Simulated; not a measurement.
# KCaF3 (Pm-3m): following an unstable mode, part 3 of 3

Which phase does KCaF3 (Pm-3m) fall into along its unstable mode, and how much energy does it gain?

DFT PBEsol, scalar-relativistic, plane waves, PAW; PAW set soft_1.

So far. Step 5 (Energy along the mode, all amplitudes (two of the runs …): The lowest of the steps tried is at 0.45 Å, 15.9 meV/atom below the parent; the bottom of the well need not coincide with a step. Step 7 (The new phase in its own primitive cell): The largest force component left is 0.045 meV/Å and the pressure is -0.002 GPa, within the tolerances set. The cell now holds 16.50 Å³/atom. The relaxed cell has a = 6.098, c = 8.877 Å (conventional setting).

### 8. Modes of the new phase, k-mesh 6×6×6

A relaxed structure may still be a saddle point, so its zone-centre modes are computed. The response to a homogeneous field gives the Born charges and the dielectric tensor.

input.yaml reads:

```yaml
crystal:
  lattice:
    - [-3.0488868412, 3.0488868412, 4.4384168368]
    - [3.0488868412, -3.0488868412, 4.4384168368]
    - [3.0488868412, 3.0488868412, -4.4384168368]
  atoms:
    - { symbol: K, position: [0.75, 0.25, 0.5] }
    - { symbol: K, position: [0.25, 0.75, 0.5] }
    - { symbol: Ca, position: [0.0, 0.0, 0.0] }
    - { symbol: Ca, position: [0.5, 0.5, 0.0] }
    - { symbol: F, position: [0.8154935173, 0.6845064827, 0.5] }
    - { symbol: F, position: [0.1845064827, 0.3154935173, 0.5] }
    - { symbol: F, position: [0.6845064827, 0.1845064827, 0.8690129653] }
    - { symbol: F, position: [0.3154935173, 0.8154935173, 0.1309870347] }
    - { symbol: F, position: [0.25, 0.25, 0.0] }
    - { symbol: F, position: [0.75, 0.75, 0.0] }
kpoints:
  mp_grid: { grid: [6, 6, 6] }
hamiltonian:
  xc: pbesol
  pseudopotentials: { kind: paw, paw: { folder: soft_1 }, xc_functional: pbe }
scf:
  occupations: { method: fixed }
output:
  eigenvalues: true
phonons:
  method: dfpt
  dielectric: true
  rigid_motions: translations
```

Launch:

```sh
dft run input.yaml --threads 4 --pin off --max-ram 10240MiB --backend cpu --events-out ev --progress --plain --runs-dir out
```

Numbers of over 12 decimals in the logs are rounded to 6 here.

The log of the run:

```text
[...]
Crystal: 10 atoms, lattice volume = 165.033 Å³
Basis set: ecut = 420 eV, 3223 PW (Γ), exchange–correlation on 96×96×96 points (8 copies of the dense FFT grid, shifted against one another)
Bands: 50, of which v1, the nominal top of the filled ones, is band 40 counted from 1 (39 counted from 0)
Symmetry: 16 space group operations
k-points: 112 of 216 (irreducible under 1 space group operation, time reversal used)
[...]
SCF iter   1: F=—  HF=-11453.358070 eV  |F-HF|=—  |Δ(HF+E_count)|=         —  Δρ=1.85e-1  dr2=5.13e1  ethr=3.10e-3  ⟨swp⟩=7.4  Hψ=24584  notcnv=0  defer=784
[...]
SCF iter  12: F=-11439.979125 eV  HF=-11439.979125 eV  |F-HF|=1.09e-11  |Δ(HF+E_count)|=  3.46e-10  Δρ=1.95e-7  dr2=4.59e-11  ethr=1.00e-12  ⟨swp⟩=17.2  Hψ=39434  notcnv=0
SCF 1 converged in 12 iterations: F = -11439.979125 eV  dr2 = 4.59e-11
[...]
NSCF: frozen V_eff on 4 k-points
DFPT response loops at Γ: preconditioner auto → none (the input reference at scf.mixing.eps_inf says where Resta's filter doesn't serve); β = 0.50; Broyden in place of MSR1
SCF converged after 12 iterations
Free energy (F): -11439.979125 eV
[...]
Internal energy: -11439.979125 eV  (E = F + TS)
E sigma→0 (E₀):  -11439.979125 eV
Fermi energy:    1.563712 eV
[...]
--- Band table (eV; the first three rows and the last of 112) ---
  k-point 0: bands = [... 36 lower, 1.5453, 1.5453, 1.5637, 1.5637, 8.1761, 10.5618, 10.5618, 10.7469, ... 6 higher]
  k-point 1: bands = [... 36 lower, 1.4749, 1.4859, 1.5210, 1.5508, 8.5670, 10.6478, 10.6973, 10.8361, ... 6 higher]
  k-point 2: bands = [... 36 lower, 1.3829, 1.4231, 1.4377, 1.5566, 9.5382, 10.8498, 10.8966, 10.9457, ... 6 higher]
  k-point 111: bands = [... 36 lower, 1.1912, 1.4690, 1.5540, 1.5540, 10.0431, 10.8587, 10.8587, 10.9694, ... 6 higher]
--- Phonons (Γ-DFPT): 8 representative perturbations + reference, on 112 of 216 k-points (Σ response iterations 31) ---
  k mesh reduced under 1 symmetry operation, with k and −k counted as one. Each operation leaves every solved perturbation unchanged. A smaller set is not considered because the run solves the response to a homogeneous field
  ASR residual: 1.716e-4 → 0.000e0 eV/Å²; symmetrization residual: 1.227e-5 eV/Å²
  ASR residual per site (eV/Å²): 2.84e-5 2.84e-5 8.11e-5 8.11e-5 1.72e-4 1.72e-4 1.72e-4 1.72e-4 6.36e-5 6.36e-5
  Γ frequencies (cm⁻¹): -57.97 -57.97 0.00 0.00 0.00 58.76 58.76 98.36 98.36 121.34 121.34 122.17 128.53 137.75 154.15 183.65 183.65 194.36 198.71 198.71 230.27 290.93 290.93 294.68 341.98 354.21 376.74 376.74 400.14 452.71
  ε∞ (high-frequency dielectric tensor):
        2.103937     0.000000     0.000000
        0.000000     2.103937     0.000000
        0.000000     0.000000     2.131714
  softest optical mode at Γ: -57.97 cm⁻¹; the repairs (sum rule, projections) moved no ω² at Γ by more than (2.83 cm⁻¹)²
  Born effective charges Z* (e; rows j = field, columns β = displacement):
    site 0:
         1.13264   -0.00000    0.00000
         0.00000    1.13264   -0.00000
         0.00000    0.00000    1.26043
    site 1:
         1.13264   -0.00000    0.00000
         0.00000    1.13264    0.00000
         0.00000    0.00000    1.26043
    site 2:
         2.33432   -0.05429   -0.00000
         0.05429    2.33432   -0.00000
        -0.00000   -0.00000    2.33344
    site 3:
         2.33432    0.05429    0.00000
        -0.05429    2.33432    0.00000
        -0.00000    0.00000    2.33344
    site 4:
        -1.27370   -0.32733    0.00000
        -0.32733   -1.27370   -0.00000
         0.00000   -0.00000   -0.95991
    site 5:
        -1.27370   -0.32733    0.00000
        -0.32733   -1.27370   -0.00000
        -0.00000    0.00000   -0.95991
    site 6:
        -1.27370    0.32733    0.00000
         0.32733   -1.27370   -0.00000
         0.00000   -0.00000   -0.95991
    site 7:
        -1.27370    0.32733    0.00000
         0.32733   -1.27370   -0.00000
         0.00000    0.00000   -0.95991
    site 8:
        -0.91957   -0.00000    0.00000
         0.00000   -0.91957   -0.00000
         0.00000    0.00000   -1.67406
    site 9:
        -0.91957   -0.00000    0.00000
         0.00000   -0.91957   -0.00000
         0.00000    0.00000   -1.67406
  Z* charge neutrality: 1.261e-5 e pre-enforcement
  k-mesh period / interband length: 36.6 Å / 0.88 Å = 41.63 at k = (0.0000, 0.0000, 0.0000), direct gap 6.612 eV — 14 or more, which is no proof of convergence
  optical modes at Γ without the LO–TO term, one row a degenerate level:
      ω (cm⁻¹)  modes    IR ((D/Å)²/amu)
        -57.97      2             0.0000
         58.76      2             6.9531
         98.36      2             0.0000
        121.34      2             1.4973
        122.17      1             0.0000
        128.53      1             4.4662
        137.75      1             0.0000
[...]
optical modes at Γ + LO–TO along q̂ = [1.0000, 0.0000, 0.0000]:
      ω (cm⁻¹)  modes    IR ((D/Å)²/amu)
[...]
optical modes at Γ + LO–TO along q̂ = [0.0000, 1.0000, 0.0000]:
      ω (cm⁻¹)  modes    IR ((D/Å)²/amu)
[...]
optical modes at Γ + LO–TO along q̂ = [0.0000, 0.0000, 1.0000]:
      ω (cm⁻¹)  modes    IR ((D/Å)²/amu)
[...]
157.62      1             0.3114
        183.65      2             5.6069
        198.71      2             0.0000
        230.27      1             0.0000
        243.78      1             2.3669
        290.93      2             1.5201
        294.68      1             0.0000
        341.98      1             0.0000
        354.21      1             0.0000
        376.74      2            20.9128
        452.71      1             0.0000
        497.90      1            16.7474
```

Wall time 7.4 min (4 threads of Arm Neoverse V1, shared host); peak memory 3.6 GiB.

Numbers from this step:

* sum-rule residual before enforcement: 1.72e-4 eV/Å²
* miss of the charge sum rule: 1.26e-5 e
* point group: 4/mmm
* highest optical mode at the zone centre (no LO-TO term): 452.7 cm⁻¹
* lowest optical zone-centre mode: -57.97 cm⁻¹
* mean high-frequency dielectric constant: 2.113
* largest Born charge (third of the trace): 2.334 e
* top of the zone-centre spectrum with the field: 497.9 cm⁻¹

Without the LO-TO term. Patterns of degenerate modes are one choice out of their space. Modes at Γ, with each element's share of the kinetic energy (negative means imaginary):

```tsv
mode	frequency (cm⁻¹)	symmetry	K %	Ca %	F %
1	-58.0	Eg	17	0	83
2	-58.0	Eg	17	0	83
3	0.0	acoustic	29	29	42
4	0.0	acoustic	29	29	42
5	0.0	acoustic	29	29	42
6	58.8	Eu	47	1	52
7	58.8	Eu	47	1	52
8	98.4	Eg	76	0	24
9	98.4	Eg	76	0	24
10	121.3	Eu	19	4	77
11	121.3	Eu	19	4	77
12	122.2	B2g	98	0	2
13	128.5	A2u	68	4	28
14	137.8	B1u	0	0	100
15	154.2	A1g	0	0	100
16	183.7	Eu	5	44	50
17	183.7	Eu	5	44	50
18	194.4	A2u	4	40	57
19	198.7	Eg	7	0	93
20	198.7	Eg	7	0	93
21	230.3	B2g	2	0	98
22	290.9	Eu	0	94	6
23	290.9	Eu	0	94	6
24	294.7	A1u	0	100	0
25	342.0	B1g	0	0	100
26	354.2	A2g	0	0	100
27	376.7	Eu	0	27	73
28	376.7	Eu	0	27	73
29	400.1	A2u	0	27	73
30	452.7	A2g	0	0	100
```

Displacements in mode 1 (-58.0 cm⁻¹), the largest set to 1:
```
K1  -0.08  0.39  0.00
K2   0.08 -0.39  0.00
Ca3  0.00  0.00  0.00
Ca4  0.00  0.00  0.00
F5   0.00  0.00 -0.60
F6   0.00  0.00  0.60
F7   0.00  0.00 -0.40
F8   0.00  0.00  0.40
F9  -0.20 -1.00  0.00
F10  0.20  1.00  0.00
```

Displacements in mode 18 (194.4 cm⁻¹), the largest set to 1:
```
K1   0.00  0.00 -0.27
K2   0.00  0.00 -0.27
Ca3  0.00  0.00  0.90
Ca4  0.00  0.00  0.90
F5   0.00  0.00 -1.00
F6   0.00  0.00 -1.00
F7   0.00  0.00 -1.00
F8   0.00  0.00 -1.00
F9   0.00  0.00  0.66
F10  0.00  0.00  0.66
```

Optical modes at the zone centre, without and with the macroscopic field of the longitudinal modes; each column is sorted by frequency, so a row need not hold one and the same mode. Modes with and without the field, by row:

```tsv
rank among optical modes	no field (cm⁻¹)	q along (1, 0, 0) (cm⁻¹)	q along (0, 0, 1) (cm⁻¹)
1	-58	-58	-58
2	-58	-58	-58
3	58.8	58.8	58.8
4	58.8	98.4	58.8
5	98.4	98.4	98.4
6	98.4	100.1	98.4
7	121.3	121.3	121.3
8	121.3	122.2	121.3
9	122.2	128.5	122.2
10	128.5	135.4	137.8
11	137.8	137.8	154.2
12	154.2	154.2	157.6
13	183.7	183.7	183.7
14	183.7	194.4	183.7
15	194.4	198.7	198.7
16	198.7	198.7	198.7
17	198.7	219.4	230.3
18	230.3	230.3	243.8
19	290.9	290.9	290.9
20	290.9	294.7	290.9
21	294.7	296.1	294.7
22	342	342	342
23	354.2	354.2	354.2
24	376.7	376.7	376.7
25	376.7	400.1	376.7
26	400.1	452.7	452.7
27	452.7	475.8	497.9
```

Born charge (rows field, columns displacement) (e), principal values of the symmetric part by kind of site:

```tsv
atom	atoms with these values	low	middle	high	mean
K1	2	1.13	1.13	1.26	1.18
Ca3	2	2.33	2.33	2.33	2.33
F5	4	-1.60	-0.96	-0.95	-1.17
F9	2	-1.67	-0.92	-0.92	-1.17
```

In full for F5:

```
-1.27 -0.33  0.00
-0.33 -1.27  0.00
 0.00  0.00 -0.96
```

High-frequency dielectric tensor:

```
2.10 0.00 0.00
0.00 2.10 0.00
0.00 0.00 2.13
```

Transverse modes; imaginary modes are left out. Infrared lines, with heights relative to the strongest:

```tsv
position (cm⁻¹)	relative intensity
59	33
98	0.0
121	7.2
122	0.0
128	21
138	0.0
154	0.0
184	27
194	18
199	0.0
230	0.0
291	7.3
295	0.0
342	0.0
354	0.0
377	100
400	54
453	0.0
```

Before it was imposed, the acoustic sum rule was missed by 1.7e-4 eV/Å² and the charge sum rule by 1.3e-5 e. Small misses are needed for a sound result but don't prove that mesh and cutoff are converged. The lowest optical mode is imaginary, 58.0i cm⁻¹, so the energy falls along it.

### 9. What came out

```
unstable mode of the parent                                                      : q = (-0.5, -0.5, -0.5), 97i cm⁻¹
depth at the lowest point sampled                                                : 15.9 meV/atom
largest atomic shift at that point                                               : 0.45 Å
space group reached (within 0.01 Å)                                              : I4/mcm
energy gained over the parent (first relaxation, on the mesh of the frozen mode) : 21.3 meV/atom
volume per atom, phase reached                                                   : 16.5 Å³
gap on the k-mesh, phase reached                                                 : 6.61 eV
lowest optical zone-centre mode, phase reached                                   : -58.0 cm⁻¹
highest optical mode at the zone centre (no LO-TO term), phase reached           : 453 cm⁻¹
```

**Reading.** Along this mode the structure falls into I4/mcm, 21.3 meV/atom below the parent. At the parent's cell the well is 15.88 meV/atom deep on the steps tried, with its lowest point at a shift of 0.45 Å. Relaxing atoms and cell changes the gain by +5.46 meV/atom against the lowest step (energies at zero smearing). The new phase still has an imaginary mode at the zone centre of its cell, so it is a saddle point on the way to a lower structure. Of the 4 patterns followed to their end from this parent, this one ends 3.27 meV/atom above the lowest, Imma. Another end point lies within 1 meV/atom; how such a difference moves with mesh and cutoff was not tested. Each path keeps the symmetry of its pattern, so a lower phase may lie along a pattern not tried. The PAW files were made for PBE and serve the other functionals too.

[Logs are printed without paths, hosts, clocks, repeated set-up lines and the standing remarks that a program may print on its own settings, such as how far it seeks lower states.]

[Hosts, paths, dates, database ids (printed as entryN), source tags and the programs' standing remarks are cut or masked in the printed files.]
